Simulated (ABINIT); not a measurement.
## K2Se (Fm-3m): G0W0 with ABINIT, start to end

Wanted: ground state, empty states, screening and self-energy for K2Se (Fm-3m).

Method: LDA and many-body steps on it, plane waves, in ABINIT 10.8.3.

This is a report of a sequence of runs, with most program output left out.

### 1. The structure

Symmetry: Fm-3m, No. 225, cubic system. Conventional cell: a = 7.676 Å, b = 7.676 Å, c = 7.676 Å, α = 90.00°, β = 90.00°, γ = 90.00°. Nearest to K lie 4 Se at 3.32 Å. Nearest to Se lie 8 K at 3.32 Å. Farther neighbours and most contacts between anions are not listed.

The cell and positions come from the Crystallography Open Database and are kept as given unless a step says otherwise.

### 2. Ground state

This step: ABINIT 10.8.3; DFT, LDA, plane waves, norm-conserving pseudopotentials.

The ground-state density comes first.

run.abi reads:

```
acell 3*1.0 Angstrom
rprim 
  0.000000000000 3.838000000000 3.838000000000
  3.838000000000 0.000000000000 3.838000000000
  3.838000000000 3.838000000000 0.000000000000
ntypat 2
znucl 19 34
natom 3
typat 1 1 2
xred 
  0.250000000000 0.250000000000 0.250000000000
  0.750000000000 0.750000000000 0.750000000000
  0.000000000000 0.000000000000 0.000000000000
pp_dirpath "pseudos"
pseudos "K.upf, Se.upf"
ecut 48
ngkpt 6 6 6
nshiftk 1
shiftk 0 0 0
kptopt 1
chksymbreak 0
nband 26
occopt 1
tolvrs 1e-10
nstep 60
prtwf 0
optforces 0
optstress 0
indata_prefix "in"
outdata_prefix "out"
tmpdata_prefix "tmp"
```

On the command line:

```bash
$ OMP_NUM_THREADS=1 mpirun -n 8 abinit run.abi > log
```

Elapsed: 34 s, on 8 MPI ranks of Arm Neoverse V1, shared host; peak memory 1 GiB.

Numbers from this step:

```
total energy               : -10923.8419 eV
gap                        : 1.896 eV
k of the valence top       : 0.5, 0.5, 0
k of the conduction bottom : 0, 0, 0
least direct gap           : 2.037 eV
```

The gap is indirect, with the least direct gap 0.14 eV higher.

### 3. Bands along the symmetry lines

The cheap functional maps the bands first; the places of the edges decide which points the dearer methods must see.

run.abi reads:

```
acell 3*1.0 Angstrom
rprim 
  0.000000000000 3.838000000000 3.838000000000
  3.838000000000 0.000000000000 3.838000000000
  3.838000000000 3.838000000000 0.000000000000
ntypat 2
znucl 19 34
natom 3
typat 1 1 2
xred 
  0.250000000000 0.250000000000 0.250000000000
  0.750000000000 0.750000000000 0.750000000000
  0.000000000000 0.000000000000 0.000000000000
pp_dirpath "pseudos"
pseudos "K.upf, Se.upf"
ecut 48
iscf -2
irdden 1
kptopt 0
nkpt 50
kpt 
  0.00000000 0.00000000 0.00000000
  0.06250000 0.00000000 0.06250000
  0.12500000 0.00000000 0.12500000
  0.18750000 0.00000000 0.18750000
  0.25000000 0.00000000 0.25000000
  0.31250000 0.00000000 0.31250000
  0.37500000 0.00000000 0.37500000
  0.43750000 0.00000000 0.43750000
  0.50000000 0.00000000 0.50000000
  0.51562500 0.03125000 0.51562500
  0.53125000 0.06250000 0.53125000
  0.54687500 0.09375000 0.54687500
  0.56250000 0.12500000 0.56250000
  0.57812500 0.15625000 0.57812500
  0.59375000 0.18750000 0.59375000
  0.60937500 0.21875000 0.60937500
  0.62500000 0.25000000 0.62500000
  0.37500000 0.37500000 0.75000000
  0.32812500 0.32812500 0.65625000
  0.28125000 0.28125000 0.56250000
  0.23437500 0.23437500 0.46875000
  0.18750000 0.18750000 0.37500000
  0.14062500 0.14062500 0.28125000
  0.09375000 0.09375000 0.18750000
  0.04687500 0.04687500 0.09375000
  0.00000000 0.00000000 0.00000000
  0.06250000 0.06250000 0.06250000
  0.12500000 0.12500000 0.12500000
  0.18750000 0.18750000 0.18750000
  0.25000000 0.25000000 0.25000000
  0.31250000 0.31250000 0.31250000
  0.37500000 0.37500000 0.37500000
  0.43750000 0.43750000 0.43750000
  0.50000000 0.50000000 0.50000000
  0.50000000 0.46875000 0.53125000
  0.50000000 0.43750000 0.56250000
  0.50000000 0.40625000 0.59375000
  0.50000000 0.37500000 0.62500000
  0.50000000 0.34375000 0.65625000
  0.50000000 0.31250000 0.68750000
  0.50000000 0.28125000 0.71875000
  0.50000000 0.25000000 0.75000000
  0.50000000 0.21875000 0.71875000
  0.50000000 0.18750000 0.68750000
  0.50000000 0.15625000 0.65625000
  0.50000000 0.12500000 0.62500000
  0.50000000 0.09375000 0.59375000
  0.50000000 0.06250000 0.56250000
  0.50000000 0.03125000 0.53125000
  0.50000000 0.00000000 0.50000000
istwfk *1
nband 28
nbdbuf 2
tolwfr 1e-08
nstep 40
prtwf 0
prtvol 0
indata_prefix "in"
outdata_prefix "out"
tmpdata_prefix "tmp"
```

Wall time 77 s (8 MPI ranks); peak memory 0.93 GiB; 10 min of CPU time.

This step gave:

* gap: 1.896 eV
* k of the valence top: 0.5, 0, 0.5
* k of the conduction bottom: 0, 0, 0
* least direct gap: 2.037 eV

The gap is 1.896 eV, as in the run before at this level.

The electronic bands at the labelled points (eV, zero at the top of the highest filled band):

| point | band 18 | band 19 | band 20 | band 21 | band 22 | band 23 | band 24 | band 25 |
| --- | --- | --- | --- | --- | --- | --- | --- | --- |
| Γ | -10.10 | -0.14 | -0.14 | -0.14 | 1.90 | 5.16 | 5.16 | 7.16 |
| halfway | -9.99 | -0.61 | -0.07 | -0.07 | 3.28 | 4.61 | 5.58 | 5.84 |
| X | -9.89 | -0.80 | 0.00 | 0.00 | 3.19 | 4.74 | 6.21 | 6.33 |
| halfway | -9.89 | -0.75 | -0.07 | 0.00 | 3.25 | 4.82 | 6.17 | 6.23 |
| U | -9.89 | -0.60 | -0.24 | 0.00 | 3.44 | 4.94 | 5.93 | 6.21 |
| jump to K | -9.89 | -0.60 | -0.24 | 0.00 | 3.44 | 4.94 | 5.93 | 6.21 |
| halfway | -9.98 | -0.55 | -0.14 | -0.07 | 3.39 | 4.97 | 5.18 | 6.27 |
| Γ | -10.10 | -0.14 | -0.14 | -0.14 | 1.90 | 5.16 | 5.16 | 7.16 |
| halfway | -10.01 | -0.52 | -0.09 | -0.09 | 3.00 | 5.21 | 5.21 | 6.00 |
| L | -9.93 | -0.70 | -0.03 | -0.03 | 4.27 | 4.51 | 5.37 | 5.37 |
| halfway | -9.91 | -0.57 | -0.24 | -0.02 | 3.83 | 4.84 | 5.55 | 5.69 |
| W | -9.89 | -0.42 | -0.42 | -0.02 | 3.43 | 5.34 | 5.34 | 6.14 |
| halfway | -9.89 | -0.70 | -0.13 | -0.01 | 3.30 | 4.90 | 5.92 | 6.41 |
| X | -9.89 | -0.80 | 0.00 | 0.00 | 3.19 | 4.74 | 6.21 | 6.33 |

### 4. Empty states on the mesh, 2×2×2 mesh, 73 bands

The sums over transitions need many empty states on a uniform mesh; this step solves for them.

run.abi reads:

```
acell 3*1.0 Angstrom
rprim 
  0.000000000000 3.838000000000 3.838000000000
  3.838000000000 0.000000000000 3.838000000000
  3.838000000000 3.838000000000 0.000000000000
ntypat 2
znucl 19 34
natom 3
typat 1 1 2
xred 
  0.250000000000 0.250000000000 0.250000000000
  0.750000000000 0.750000000000 0.750000000000
  0.000000000000 0.000000000000 0.000000000000
pp_dirpath "pseudos"
pseudos "K.upf, Se.upf"
ecut 48
ngkpt 2 2 2
nshiftk 1
shiftk 0 0 0
kptopt 1
chksymbreak 0
iscf -2
irdden 1
istwfk *1
nband 73
nbdbuf 6
tolwfr 1e-09
nstep 60
prtvol 0
indata_prefix "in"
outdata_prefix "out"
tmpdata_prefix "tmp"
```

It took 26 s on 8 MPI ranks; peak memory 0.68 GiB; 3.4 min of CPU time.

Numbers from this step:

```
gap                                                           : 1.896 eV
k of the valence top                                          : 0.5, 0.5, 0
k of the conduction bottom                                    : 0, 0, 0
least direct gap                                              : 2.037 eV
k points computed                                             : 3
lowest point of the top converged band, above the valence top : 25.31 eV
```

On this mesh the gap is 1.896 eV.

### 5. Screening, 2×2×2 mesh, 67 bands, screening to 87.1 eV

The RPA dielectric matrix is built and inverted for each q.

This step: RPA screening on LDA, plane waves, norm-conserving pseudopotentials.

run.abi: that of step 4 with these lines changed.

```diff
@@ -21,10 +21,11 @@
 chksymbreak 0
-iscf -2
-irdden 1
 istwfk *1
-nband 73
-nbdbuf 6
-tolwfr 1e-09
-nstep 60
-prtvol 0
+occopt 1
+irdwfk 1
+optdriver 3
+nband 67
+ecuteps 3.2
+inclvkb 2
+awtr 1
+symchi 1
 indata_prefix "in"
```

Run time: 7.3 s. Hardware: 8 MPI ranks; peak memory 1.7 GiB.

This step gave:

* ε∞ with local fields, on this mesh, along the program's q direction: 4.525
* the same without local fields: 5.556
* plasma frequency: 22.63 eV
* plane waves in the screening matrix: 181

Local fields lower ε∞ by 19 %. On a Γ-centred mesh this coarse the value itself is usually too large, while a short band sum pulls it down.

### 6. Self-energy, 2×2×2 mesh, 67 bands, screening to 87.1 eV

The self-energy is evaluated for the states that the input lists, and the levels follow from it, in one-shot runs by the linearised quasiparticle equation.

This step: G0W0 on LDA, plane waves, norm-conserving pseudopotentials.

run.abi: that of step 5 with these lines changed.

```diff
@@ -24,8 +24,17 @@
 irdwfk 1
-optdriver 3
+optdriver 4
 nband 67
+gwcalctyp 0
+ecutsigx 48
+symsigma 1
+nkptgw 2
+kptgw 
+  0.5000000000 0.5000000000 0.0000000000
+  0.0000000000 0.0000000000 0.0000000000
+bdgw 
+  20 23
+  19 24
 ecuteps 3.2
-inclvkb 2
-awtr 1
-symchi 1
+irdscr 1
+ppmodel 1
 indata_prefix "in"
```

Run time: 5.1 s. Hardware: 8 MPI ranks; peak memory 1.5 GiB; 40 s of CPU time.

Numbers from this step:

| Property | Result |
| --- | --- |
| G0W0 gap on the points computed | 3.005 eV |
| starting gap on the mesh | 1.896 eV |
| k of the valence top | 0.5, 0.5, 0 |
| k of the conduction bottom | 0, 0, 0 |
| Z at the valence top | 0.797 |
| Z at the conduction bottom | 0.838 |
| least direct G0W0 gap on the computed points | 3.122 eV |

The gap on the mesh goes from 1.90 eV to 3.01 eV, a correction of +1.11 eV.

Limits: finite bands, cutoff and mesh; no spin-orbit coupling; coarse k mesh. v1 is the top filled band, c1 the lowest empty one. The levels before and after the correction (eV, zero at the valence-band top of each column):

|  | conduction bottom | valence top |
| --- | --- | --- |
| Kohn-Sham | 1.90 | 0.00 |
| G0W0 | 3.00 | 0.00 |

|  | level | energy (eV) |
| --- | --- | --- |
| Kohn-Sham | (0.5 0.5 0) v2-v1 | 0.000 |
| Kohn-Sham | (0.5 0.5 0) c1 | 3.187 |
| Kohn-Sham | (0.5 0.5 0) c2 | 4.740 |
| Kohn-Sham | Γ v3-v1 | -0.141 |
| Kohn-Sham | Γ c1 | 1.896 |
| Kohn-Sham | Γ c2-c3 | 5.157 |
| G0W0 | (0.5 0.5 0) v2-v1 | 0.000 |
| G0W0 | (0.5 0.5 0) c1 | 4.164 |
| G0W0 | (0.5 0.5 0) c2 | 6.482 |
| G0W0 | Γ v3-v1 | -0.117 |
| G0W0 | Γ c1 | 3.005 |
| G0W0 | Γ c2-c3 | 7.169 |

### 7. Where the time went

Times are wall times on 8 MPI ranks of Arm Neoverse V1, shared host, good to a factor of about two.

| step | time | share | memory (GiB) |
| --- | --- | --- | --- |
| ground state | 34 s | 23 % | 1 |
| bands along the symmetry lines | 77 s | 51 % | 0.93 |
| empty states on the mesh | 26 s | 17 % | 0.68 |
| screening | 7.3 s | 5 % | 1.7 |
| self-energy | 5.1 s | 3 % | 1.5 |

### 8. What came out

```yaml
lda_gap: 1.90 eV, indirect
g0w0_gap_on_the_mesh: 3.01 eV
gw_settings: 2×2×2 mesh, 67 bands, screening to 87.1 eV, Godby-Needs plasmon pole
known_limits: not at the basis limit; no spin-orbit coupling; coarse k mesh
```

In words: G0W0 moves the gap on the mesh from 1.90 eV to 3.01 eV (+1.11 eV), with Z of 0.80 and 0.84 at the edges. Local fields lower the RPA ε∞ on this mesh from 5.56 to 4.53; a Γ-centred mesh this coarse tends to raise both, most where the direct gap is narrow, while a short band sum lowers them. Only 2 of the mesh's irreducible points were corrected, so a valley elsewhere could overtake. The dearest step here is «bands along the symmetry lines». Bands and cutoff are finite, so the gap is not at the basis limit. The miss can reach some tenths of an eV and take either sign; the mesh is an error of its own. In the G0W0 run levels were corrected at 2 k points alone, so a gap called «on the mesh» is the least over those, and an edge elsewhere would be missed. The 2×2×2 mesh is coarse for this cell, which bears on the long-range parts of exchange and screening. The many-body steps are scalar-relativistic: spin-orbit coupling is not in them.

[Paths, hosts, dates, memory and timing lines, banners, echoed tables and standing remarks are left out of the program output.]

[Logs are printed without paths, hosts, clocks, repeated set-up lines and the standing remarks that a program may print on its own settings, such as how far it seeks lower states.]

[Runs of the session that timed out or met a known fault of the program may be left out.]

[Hosts, paths, dates, database ids (printed as entryN), source tags and the programs' standing remarks are cut or masked in the printed files.]

[G0W0 gaps are taken among the corrected bands and points alone; a level outside them can change the order at an edge.]

[Where the unnamed code stands beside ABINIT at settings called matched, ABINIT's density can come from a denser mesh and the files from another edition; pairs whose starting gaps differed by over 0.03 eV were left out, so agreement reads better than it is.]
